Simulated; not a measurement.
# Sb_Li (site 2) (+1) in a 88-atom cell of Li5SbO5 (C2/m)

One charge state (+1) of a antisite in Li5SbO5 (C2/m), run in a cell of 88 host atoms with 1 Li taken out and 1 Sb put in.

Method: plane-wave PAW DFT, PBEsol; relaxation and single points of a defect supercell at fixed charge in a uniform background.

**1. The structure**

The cell holds 88 atoms: 39 Li, 9 Sb and 40 O. Cell: a = 10.478 Å, b = 10.478 Å, c = 11.601 Å, α = 107.4°, β = 107.4°, γ = 45.2°. It derives from Li5SbO5 (space group C2/m). Nearest the centre at fractional (0.500, 0.500, 0.750): Sb79 at 0.00 Å, O84 at 1.95 Å, O22 at 1.95 Å, O20 at 2.12 Å, O87 at 2.12 Å, Li78 at 2.64 Å, Li16 at 2.64 Å, Sb72 at 2.90 Å. The cell carries charge +1.

The host's dielectric constants go in as inputs: (3.28, 3.42, 3.24) for the electrons alone, principal values (10.17, 11.71, 14.19) with the ions, from a response run on this crystal (DFPT, PBEsol) at that run's own cell.

The cell's shortest repeat is 8.1 Å.

The total moment is held at 1 μB.

**2. Geometry, PBEsol**

Each atom starts 0.05 Å or so off its site in a random direction: a symmetric start keeps its symmetry, and would miss off-centre moves and Jahn–Teller distortions. Forces are taken at one point at (¼, ¼, ¼). The cell holds 1 electron fewer than the neutral one, with a uniform background that keeps it neutral on the whole. The electron count is odd, so at least one spin is unpaired; this run locks the moment at 1 μB.

qp1_M1.relax/input.yaml reads:

```yaml
crystal:
  lattice:
    - [9.67252098, -4.02857631, -0.00426999]
    - [9.67252098, 4.02857631, -0.00426999]
    - [-3.76185093, 0.0, 10.97365032]
  atoms:
    - { symbol: Li, position: [0.14416166, 0.14416166, 0.32854629] }
    - { symbol: Li, position: [0.0, 0.0, 0.25] }
    - { symbol: Li, position: [0.34427385, 0.34427385, 0.43001391] }
    - { symbol: Li, position: [0.15572615, 0.15572615, 0.06998609] }
    - { symbol: Li, position: [0.35583834, 0.35583834, 0.17145371] }
    - { symbol: Sb, position: [0.0, 0.0, 0.0] }
    - { symbol: O, position: [0.07251339, 0.07251339, 0.41288109] }
    - { symbol: O, position: [0.25, 0.25, 0.0] }
    - { symbol: O, position: [0.42104472, 0.42104472, 0.34073076] }
    - { symbol: O, position: [0.07895528, 0.07895528, 0.15926924] }
    - { symbol: O, position: [0.42748661, 0.42748661, 0.08711891] }
    - { symbol: Li, position: [0.14416166, 0.14416166, 0.82854629] }
    - { symbol: Li, position: [0.0, 0.0, 0.75] }
    - { symbol: Li, position: [0.34427385, 0.34427385, 0.93001391] }
    - { symbol: Li, position: [0.15572615, 0.15572615, 0.56998609] }
    - { symbol: Li, position: [0.35583834, 0.35583834, 0.67145371] }
    - { symbol: Sb, position: [0.0, 0.0, 0.5] }
    - { symbol: O, position: [0.07251339, 0.07251339, 0.91288109] }
    - { symbol: O, position: [0.25, 0.25, 0.5] }
    - { symbol: O, position: [0.42104472, 0.42104472, 0.84073076] }
    - { symbol: O, position: [0.07895528, 0.07895528, 0.65926924] }
    - { symbol: O, position: [0.42748661, 0.42748661, 0.58711891] }
    - { symbol: Li, position: [0.14416166, 0.64416166, 0.32854629] }
    - { symbol: Li, position: [0.0, 0.5, 0.25] }
    - { symbol: Li, position: [0.34427385, 0.84427385, 0.43001391] }
    - { symbol: Li, position: [0.15572615, 0.65572615, 0.06998609] }
    - { symbol: Li, position: [0.35583834, 0.85583834, 0.17145371] }
    - { symbol: Sb, position: [0.0, 0.5, 0.0] }
    - { symbol: O, position: [0.07251339, 0.57251339, 0.41288109] }
    - { symbol: O, position: [0.25, 0.75, 0.0] }
    - { symbol: O, position: [0.42104472, 0.92104472, 0.34073076] }
    - { symbol: O, position: [0.07895528, 0.57895528, 0.15926924] }
    - { symbol: O, position: [0.42748661, 0.92748661, 0.08711891] }
    - { symbol: Li, position: [0.14416166, 0.64416166, 0.82854629] }
    - { symbol: Li, position: [0.0, 0.5, 0.75] }
    - { symbol: Li, position: [0.34427385, 0.84427385, 0.93001391] }
    - { symbol: Li, position: [0.15572615, 0.65572615, 0.56998609] }
    - { symbol: Li, position: [0.35583834, 0.85583834, 0.67145371] }
    - { symbol: Sb, position: [0.0, 0.5, 0.5] }
    - { symbol: O, position: [0.07251339, 0.57251339, 0.91288109] }
    - { symbol: O, position: [0.25, 0.75, 0.5] }
    - { symbol: O, position: [0.42104472, 0.92104472, 0.84073076] }
    - { symbol: O, position: [0.07895528, 0.57895528, 0.65926924] }
    - { symbol: O, position: [0.42748661, 0.92748661, 0.58711891] }
    - { symbol: Li, position: [0.64416166, 0.14416166, 0.32854629] }
    - { symbol: Li, position: [0.5, 0.0, 0.25] }
    - { symbol: Li, position: [0.84427385, 0.34427385, 0.43001391] }
    - { symbol: Li, position: [0.65572615, 0.15572615, 0.06998609] }
    - { symbol: Li, position: [0.85583834, 0.35583834, 0.17145371] }
    - { symbol: Sb, position: [0.5, 0.0, 0.0] }
    - { symbol: O, position: [0.57251339, 0.07251339, 0.41288109] }
    - { symbol: O, position: [0.75, 0.25, 0.0] }
    - { symbol: O, position: [0.92104472, 0.42104472, 0.34073076] }
    - { symbol: O, position: [0.57895528, 0.07895528, 0.15926924] }
    - { symbol: O, position: [0.92748661, 0.42748661, 0.08711891] }
    - { symbol: Li, position: [0.64416166, 0.14416166, 0.82854629] }
    - { symbol: Li, position: [0.5, 0.0, 0.75] }
    - { symbol: Li, position: [0.84427385, 0.34427385, 0.93001391] }
    - { symbol: Li, position: [0.65572615, 0.15572615, 0.56998609] }
    - { symbol: Li, position: [0.85583834, 0.35583834, 0.67145371] }
    - { symbol: Sb, position: [0.5, 0.0, 0.5] }
    - { symbol: O, position: [0.57251339, 0.07251339, 0.91288109] }
    - { symbol: O, position: [0.75, 0.25, 0.5] }
    - { symbol: O, position: [0.92104472, 0.42104472, 0.84073076] }
    - { symbol: O, position: [0.57895528, 0.07895528, 0.65926924] }
    - { symbol: O, position: [0.92748661, 0.42748661, 0.58711891] }
    - { symbol: Li, position: [0.64416166, 0.64416166, 0.32854629] }
    - { symbol: Li, position: [0.5, 0.5, 0.25] }
    - { symbol: Li, position: [0.84427385, 0.84427385, 0.43001391] }
    - { symbol: Li, position: [0.65572615, 0.65572615, 0.06998609] }
    - { symbol: Li, position: [0.85583834, 0.85583834, 0.17145371] }
    - { symbol: Sb, position: [0.5, 0.5, 0.0] }
    - { symbol: O, position: [0.57251339, 0.57251339, 0.41288109] }
    - { symbol: O, position: [0.75, 0.75, 0.0] }
    - { symbol: O, position: [0.92104472, 0.92104472, 0.34073076] }
    - { symbol: O, position: [0.57895528, 0.57895528, 0.15926924] }
    - { symbol: O, position: [0.92748661, 0.92748661, 0.08711891] }
    - { symbol: Li, position: [0.64416166, 0.64416166, 0.82854629] }
    - { symbol: Sb, position: [0.5, 0.5, 0.75] }
    - { symbol: Li, position: [0.84427385, 0.84427385, 0.93001391] }
    - { symbol: Li, position: [0.65572615, 0.65572615, 0.56998609] }
    - { symbol: Li, position: [0.85583834, 0.85583834, 0.67145371] }
    - { symbol: Sb, position: [0.5, 0.5, 0.5] }
    - { symbol: O, position: [0.57251339, 0.57251339, 0.91288109] }
    - { symbol: O, position: [0.75, 0.75, 0.5] }
    - { symbol: O, position: [0.92104472, 0.92104472, 0.84073076] }
    - { symbol: O, position: [0.57895528, 0.57895528, 0.65926924] }
    - { symbol: O, position: [0.92748661, 0.92748661, 0.58711891] }
  host:
    repeats: [2, 2, 2]
    atoms:
      - { symbol: Li, position: [0.28832333, 0.28832333, 0.65709259] }
      - { symbol: Li, position: [0.0, 0.0, 0.5] }
      # ... 9 more atoms of the perfect host
total_charge: 1
basis:
  ecutwfc: 420
  xc_grid: 2
hamiltonian:
  xc: pbesol
kpoints:
  mp_grid: { grid: [1, 1, 1], shift: [0.25, 0.25, 0.25] }
magnetization:
  spin_polarized: true
  initial_magnetization: 1
  spin_locking: { lock_magnetization: hard }
scf:
  occupations: { method: fixed }
  max_iter: 60
output:
  forces: true
  charged_corrections:
    epsilon: [3.28, 3.42, 3.24]
    static_epsilon: [[14.06, 0.0, 0.71], [0.0, 11.71, 0.0], [0.71, 0.0, 10.3]]
    defect_position: [0.5, 0.5, 0.75]
relax:
  f_tol: 0.02
  max_steps: 80
  random_displacement: { amplitude: 0.05, seed: 7770 }
checkpoint:
  write: "../qp1_M1.relax.run"
  compress: false
  write_wavefunctions: true
  write_every: 100000
```

On the command line:

```sh
dft run input.yaml --threads 4 --pin off --max-ram 7536MiB --backend cpu --events-out ev --progress --plain --runs-dir out
```

Numbers of over 12 decimals in the logs are rounded to 6 here.

The program printed:

```text
[... repeated set-up lines and file paths are left out, and long positions are rounded to six places ...]
Engine: dft, aarch64-unknown-linux-gnu
Pseudopotentials: kind: paw
Pseudopotential: Li, paw, valence charge 3, recommended cutoff 420 eV (normal), Li.paw
Pseudopotential: Sb, paw, valence charge 15, recommended cutoff 420 eV (normal), Sb.paw
Pseudopotential: O, paw, valence charge 6, recommended cutoff 420 eV (normal), O.paw
Functional definition: PBEsol
  exchange = pbesol_x
  correlation = pbesol_c
Crystal: 88 atoms, lattice volume = 855.080 Å³
Basis set: ecut = 420 eV, 16739 PW (Γ), exchange–correlation on 144×144×160 points (8 copies of the dense FFT grid, shifted against one another)
Bands: 334, of which v1, the nominal top of the filled ones, is band 246 counted from 1 (245 counted from 0)
Symmetry: 1 space group operations
k-points: 1
Non-local potential: Li, projectors of the file, l = 0: 3, l = 1: 2, l = 2: 1
Non-local potential: Sb, projectors of the file, l = 0: 2, l = 1: 2, l = 2: 2, l = 3: 2
Non-local potential: O, projectors of the file, l = 0: 2, l = 1: 2, l = 2: 1
PAW form: soft (Blöchl's): semilocal exchange-correlation on the pseudo side does not see the compensation charge
PAW frozen core: Sb, regenerated for the run's functional, and the local potential with it (the file was generated under x = pbe(κ = 0.804, μ = 0.219515), c = pbe(β = 0.066725))
PAW frozen core: O, regenerated for the run's functional, and the local potential with it (the file was generated under x = pbe(κ = 0.804, μ = 0.219515), c = pbe(β = 0.066725))
PAW one-centre angular grid: Li, 110 points (default); XC on 64 Gauss nodes
PAW one-centre angular grid: Sb, 590 points (default); XC on 64 Gauss nodes
PAW one-centre angular grid: O, 110 points (default); XC on 64 Gauss nodes
Initial density: superposition of atomic densities (chi_scale 0.1, normalization cell, long waves kept (reshape's long-wave potential 0.22 eV rms))
Starting moments: Σ|m| = 1 μB on 88 of 88 sites
Initial wavefunctions: pseudopotential atomic-orbital guess
Functional: x = pbesol(κ = 0.804, μ = 0.123457), c = pbesol(β = 0.046)
SCF iter   1: F=—  HF=-88107.790912 eV  |F-HF|=—  |Δ(HF+E_count)|=         —  Δρ=4.04e-2 (↑3.92e-2 ↓4.04e-2)  dr2=5.76e1  dr2_m=9.00e-2  M=1.000 μB ∫|m|=1.034 μB  β_m=0.30  ethr=3.10e-3  ⟨swp⟩=4.0  Hψ=2134  notcnv=0  defer=172
preconditioner: auto → Resta (q_TF=auto, 2.487 Å⁻¹)  ε∞=3.1  [insulator: Δε(μ)=1.042 eV  Ē_g=15.578 eV  n_scr=214 (ndim 8)  ℏωp=22.8 eV  f_vac=0.000  ε∞_Penn≈3.1]
spin=Collinear: Resta preconditioning applied to the charge; magnetization (m = ρ↑ − ρ↓) channel mixes plain (no charge-response kernel on spin).
SCF iter   2: F=—  HF=-88096.503339 eV  |F-HF|=—  |Δ(HF+E_count)|=    1.13e1  Δρ=2.63e-2 (↑2.54e-2 ↓2.63e-2)  dr2=2.20e1  dr2_m=4.82e-2  M=1.000 μB ∫|m|=1.035 μB  β_m=0.51  ethr=3.10e-3  ⟨swp⟩=2.0  Hψ=862  notcnv=0  defer=168
SCF iter   3: F=—  HF=-88090.337019 eV  |F-HF|=—  |Δ(HF+E_count)|=    6.17e0  Δρ=8.22e-3 (↑8.04e-3 ↓8.22e-3)  dr2=2.67e0  dr2_m=4.83e-3  M=1.000 μB ∫|m|=1.046 μB  β_m=0.55  ethr=3.10e-3  ⟨swp⟩=3.0  Hψ=1076  notcnv=0  defer=171
SCF iter   4: F=—  HF=-88089.880811 eV  |F-HF|=—  |Δ(HF+E_count)|=   4.56e-1  Δρ=2.83e-3 (↑2.81e-3 ↓2.83e-3)  dr2=3.57e-1  dr2_m=1.73e-4  M=1.000 μB ∫|m|=1.058 μB  β_m=0.61  ethr=5.45e-4  ⟨swp⟩=2.0  Hψ=733  notcnv=0  defer=173
SCF iter   5: F=—  HF=-88089.885358 eV  |F-HF|=—  |Δ(HF+E_count)|=   4.55e-3  Δρ=1.33e-3 (↑1.33e-3 ↓1.31e-3)  dr2=8.16e-2  dr2_m=2.15e-5  M=1.000 μB ∫|m|=1.060 μB  β_m=0.69  ethr=7.27e-5  ⟨swp⟩=2.0  Hψ=995  notcnv=0  defer=173
SCF iter   6: F=—  HF=-88089.908687 eV  |F-HF|=—  |Δ(HF+E_count)|=   2.33e-2  Δρ=4.57e-4 (↑4.54e-4 ↓4.57e-4)  dr2=8.25e-3  dr2_m=6.03e-6  M=1.000 μB ∫|m|=1.062 μB  β_m=0.76  ethr=1.66e-5  ⟨swp⟩=2.0  Hψ=811  notcnv=0  defer=173
SCF iter   7: F=—  HF=-88089.914729 eV  |F-HF|=—  |Δ(HF+E_count)|=   6.04e-3  Δρ=3.95e-4 (↑3.91e-4 ↓3.95e-4)  dr2=4.97e-3  dr2_m=1.13e-6  M=1.000 μB ∫|m|=1.062 μB  β_m=0.67  ethr=1.68e-6  ⟨swp⟩=2.0  Hψ=825  notcnv=0  defer=173
SCF iter   8: F=—  HF=-88089.915322 eV  |F-HF|=—  |Δ(HF+E_count)|=   5.93e-4  Δρ=9.97e-5 (↑9.97e-5 ↓9.94e-5)  dr2=3.46e-4  dr2_m=1.64e-7  M=1.000 μB ∫|m|=1.061 μB  β_m=0.74  ethr=1.01e-6  ⟨swp⟩=2.0  Hψ=813  notcnv=0  defer=173
SCF iter   9: F=—  HF=-88089.915749 eV  |F-HF|=—  |Δ(HF+E_count)|=   4.27e-4  Δρ=4.75e-5 (↑4.67e-5 ↓4.75e-5)  dr2=6.95e-5  dr2_m=1.60e-8  M=1.000 μB ∫|m|=1.061 μB  β_m=0.71  ethr=7.05e-8  ⟨swp⟩=2.0  Hψ=791  notcnv=0  defer=173
SCF iter  10: F=—  HF=-88089.915781 eV  |F-HF|=—  |Δ(HF+E_count)|=   3.18e-5  Δρ=2.68e-5 (↑2.67e-5 ↓2.68e-5)  dr2=2.14e-5  dr2_m=7.18e-9  M=1.000 μB ∫|m|=1.061 μB  β_m=0.64  ethr=1.42e-8  ⟨swp⟩=2.0  Hψ=823  notcnv=0  defer=173
SCF iter  11: F=-88089.915786 eV  HF=-88089.915785 eV  |F-HF|=9.42e-7  |Δ(HF+E_count)|=   4.01e-6  Δρ=7.81e-6 (↑7.78e-6 ↓7.81e-6)  dr2=2.05e-6  dr2_m=1.46e-9  M=1.000 μB ∫|m|=1.061 μB  ethr=2.04e-9  ⟨swp⟩=3.0  Hψ=1490  notcnv=0
SCF 1 converged in 11 iterations: F = -88089.915786 eV  dr2 = 2.05e-6
  greatest PAW one-centre occupation: 1.000 electrons in one spin orbital (limit 2), on the Li atom at site 15 (counted from 0), in its partial waves of l = 0
[...]
relax step   4: F+E_penalty+E_count = -88093.38844649 eV  Δ(F+E_penalty+E_count) = -1.505e-1 eV  max|allowed force component| = 5.409e-1 eV/Å  Δτ_max = 0.1968 Å  (8 SCF iters, dr2 threshold 1.84e-5 eV, accepted)
relax step   5: F+E_penalty+E_count = -88093.41798278 eV  Δ(F+E_penalty+E_count) = -2.954e-2 eV  max|allowed force component| = 3.837e-1 eV/Å  Δτ_max = 0.1729 Å  (6 SCF iters, dr2 threshold 7.68e-5 eV, accepted)
relax step   6: F+E_penalty+E_count = -88093.47846545 eV  Δ(F+E_penalty+E_count) = -6.048e-2 eV  max|allowed force component| = 1.817e-1 eV/Å  Δτ_max = 0.1470 Å  (6 SCF iters, dr2 threshold 7.41e-5 eV, accepted)
relax step   7: F+E_penalty+E_count = -88093.50098600 eV  Δ(F+E_penalty+E_count) = -2.252e-2 eV  max|allowed force component| = 3.598e-2 eV/Å  Δτ_max = 0.0649 Å  (7 SCF iters, dr2 threshold 7.40e-6 eV, accepted)
[...]
relax step   8: F+E_penalty+E_count = -88093.50511079 eV  Δ(F+E_penalty+E_count) = -4.125e-3 eV  max|allowed force component| = 1.633e-2 eV/Å  Δτ_max = 0.0452 Å  (9 SCF iters, accepted)
NSCF: frozen V_eff on 1 k-points
the band table was solved once a step of the walk had ended and its energy, with any forces and stress, was formed, with the checks that follow a solve (3045 applications of the Hamiltonian). They found nothing against the state; [...]
SCF converged after 9 iterations
Stability checked in part: among states of this total moment the steps that led to this state did not find it unstable. No probe was made; neither looks for a lower state of another moment (fixed_total_moment; see scf.lower_state_search)
Magnetization: 1.0000 μB (246.0000 up, 245.0000 down)
Absolute magnetization: 1.0590 μB (∫|ρ↑−ρ↓|, with the PAW one-centre terms)
Spin contamination: 0.0015 ħ² per cell (⟨S²⟩ above its minimum at these occupations)
Per-site moments (μB) at R_I (Å): [(-4.2867316516621013e-7, 0.795011), (1.2668025121939845e-5, 0.806277), (0.00154549, 0.801454), [... 85 left out ...]
Free energy (F): -88093.505111 eV
Harris-Foulkes:  -88093.505111 eV  (|F-HF|=9.43e-9)
Internal energy: -88093.505111 eV  (E = F + TS)
E sigma→0 (E₀):  -88093.505111 eV
Fermi energy:    7.501313 (↑ 7.501313, ↓ 5.695363) eV
--- Per-component energies (eV) ---
  E_band       = -5064.379522
  E_kinetic    = 9812.584795
  E_local      = -37067.391714  (includes V_loc(G=0)·N_el)
  E_nonlocal   = 3998.973571
  E_hartree    = 14926.868409
  E_xc         = -4601.331457
  E_vxc        = -5197.415423  (∫ρ·V_xc dr)
  E_paw        = -47437.291431  (= ΣΔE_a)
  E_vpaw       = -6464.965011  (= ΣTr[D̂ρ^β])
  E_aug_tail   = 0.098159  (compensation charges beyond the density's cutoff)
  E_ewald      = -27730.413672
  E_core_change = 4.398229  (= ΣΔE_core)
  E_smearing   = -0.000000  (= −TS)
  E_closure    = -0.000000  (closes the sum)
  E_deformation_potential = 16.811673  (in the stress; not in F)
  Σ components = -88093.505111   (vs F -88093.505111, Δ=0.00e0)
--- Forces (eV/Å), atoms counted from 1 ---
  atom   1  Li     0.00179287     0.00166846     0.00015768
  atom   2  Li    -0.00014435     0.00173130    -0.00105053
  [... 13 atoms left out ...]
  atom  16  Li    -0.00469780     0.00235090     0.00247456
  [... 3 atoms left out ...]
  atom  20  O      0.00566542     0.00665501    -0.00363790
  [... 1 atom left out ...]
  atom  22  O     -0.00034007    -0.01130802     0.00307458
  [... 35 atoms left out ...]
  atom  58  Li     0.00458432     0.00165133     0.00519267
  [... 13 atoms left out ...]
  atom  72  Sb    -0.01183310     0.00835520     0.00889697
  [... 5 atoms left out ...]
  atom  78  Li     0.00365056     0.00019140    -0.00185665
  atom  79  Sb    -0.00326538    -0.01632568    -0.00284751
  [... 3 atoms left out ...]
  atom  83  Sb    -0.00228655     0.00936437    -0.00731257
  atom  84  O      0.00270164    -0.00946090    -0.00479477
  [... 2 atoms left out ...]
  atom  87  O      0.00043982     0.00458160     0.00447537
  [... 1 atom left out ...]
  max |Σ_I F_I| component: 2.98e-5 eV/Å
--- Charged-cell corrections in eV (Makov–Payne, q = +1.000 e, ε = [[14.060, 0.000, 0.710], [0.000, 11.710, 0.000], [0.710, 0.000, 10.300]]) ---
  F (periodic)     = -88093.505111  (uncorrected; the corrections below are reported, never added to it)
  E_corr1          = +0.174125  (monopole, q²α_M/2ε̄L, of the cell on which ε is isotropic)
  F Makov-Payne    = -88093.330986  (F + E_corr1; no measured alignment; for a localised charge, not one spread in a band: unchecked)
  no potential alignment in this run, which stands beside a crystal: run the host's input off dft write-host-input, and read the two finished runs by dft place-levels (neither reads a slab, a wire or a sheet, whose cell leaves a vacuum)
--- Band table (eV) ---
  k-point 0 ↑: bands = ["-37.1130", "-37.1110", "-37.0352", "-36.9417", [... 326 left out ...] "17.4302", "17.5842", "17.6635", "17.6971"]
  k-point 0 ↓: bands = ["-37.1135", "-37.1115", "-37.0348", "-36.9417", [... 326 left out ...] "17.4500", "17.6112", "17.6915", "17.7259"]
--- Relaxed structure (8 steps of the walk, 8 accepted, 0 SCFs on fresh bases) ---
  F+E_penalty+E_count = -88093.50511079 eV   max|allowed force component| = 1.633e-2 eV/Å
  atoms:
    - { symbol: Li, position: [0.144117, 0.142393, 0.327150] }
    - { symbol: Li, position: [-0.002657, 0.002825, 0.250231] }
    [... 13 atoms left out ...]
    - { symbol: Li, position: [0.347240, 0.340417, 0.661202] }
    [... 3 atoms left out ...]
    - { symbol: O, position: [0.413140, 0.428917, 0.847156] }
    [... 1 atom left out ...]
    - { symbol: O, position: [0.421510, 0.424202, 0.573160] }
    [... 35 atoms left out ...]
    - { symbol: Li, position: [0.846804, 0.337717, 0.927239] }
    [... 13 atoms left out ...]
    - { symbol: Sb, position: [0.503945, 0.498020, 0.012950] }
    [... 5 atoms left out ...]
    - { symbol: Li, position: [0.659738, 0.653052, 0.839271] }
    - { symbol: Sb, position: [0.443508, 0.556725, 0.750244] }
    [... 3 atoms left out ...]
    - { symbol: Sb, position: [0.502191, 0.496249, 0.487477] }
    - { symbol: O, position: [0.576206, 0.578503, 0.927318] }
    [... 2 atoms left out ...]
    - { symbol: O, position: [0.571070, 0.587213, 0.653257] }
    [... 1 atom left out ...]
```

Run time: 7.2 min. Hardware: 4 threads of Arm Neoverse N1, shared host; peak memory 3.3 GiB; 28 min of CPU time.

The steps of the relaxation:

| step | energy less that of the first step (eV) | largest force component (eV/Å) |
| --- | --- | --- |
| 1 | 0.0000 | 5.4261 |
| 2 | -2.8019 | 1.0590 |
| 3 | -3.3222 | 0.5425 |
| 4 | -3.4727 | 0.5409 |
| 5 | -3.5022 | 0.3837 |
| 6 | -3.5627 | 0.1817 |
| 7 | -3.5852 | 0.0360 |
| 8 | -3.5893 | 0.0163 |

The atoms that moved most (Å, from the sites as typed, ahead of the random displacement, the mean shift of all atoms taken out):

| atom | dx | dy | dz | length |
| --- | --- | --- | --- | --- |
| Sb79 | 0.000 | 0.458 | 0.000 | 0.458 |
| Li78 | 0.195 | -0.025 | 0.115 | 0.228 |
| Li16 | -0.195 | -0.025 | -0.115 | 0.227 |
| O41 | -0.030 | -0.029 | -0.161 | 0.166 |
| O30 | 0.031 | -0.029 | 0.157 | 0.163 |
| O84 | 0.038 | 0.011 | 0.156 | 0.161 |
| O22 | -0.038 | 0.013 | -0.156 | 0.161 |
| Li13 | 0.000 | -0.154 | 0.000 | 0.154 |

The largest force component ends at 0.0163 eV/Å, within the tolerance of 0.02 eV/Å. The energy fell by 3.59 eV, counted from the randomly displaced start.

Neighbours of Sb79 at the end:

| atom | distance (Å) |
| --- | --- |
| O22 | 2.158 |
| O84 | 2.158 |
| O87 | 2.207 |
| O20 | 2.208 |
| Li36 | 2.858 |
| Li37 | 2.859 |
| Li78 | 2.900 |
| Li16 | 2.901 |

[end of part 1 of 2]

[Logs are printed without paths, hosts, clocks, repeated set-up lines and the standing remarks that a program may print on its own settings, such as how far it seeks lower states.]

[Hosts, paths, dates, database ids (printed as entryN), source tags and the programs' standing remarks are cut or masked in the printed files.]

[A defect's name tells the site on which it was built; relaxed atoms can leave that site.]

[For some hosts the program warned that the k-mesh of the response run may be too coarse for force constants and the static dielectric constant; such warnings are not shown here.]
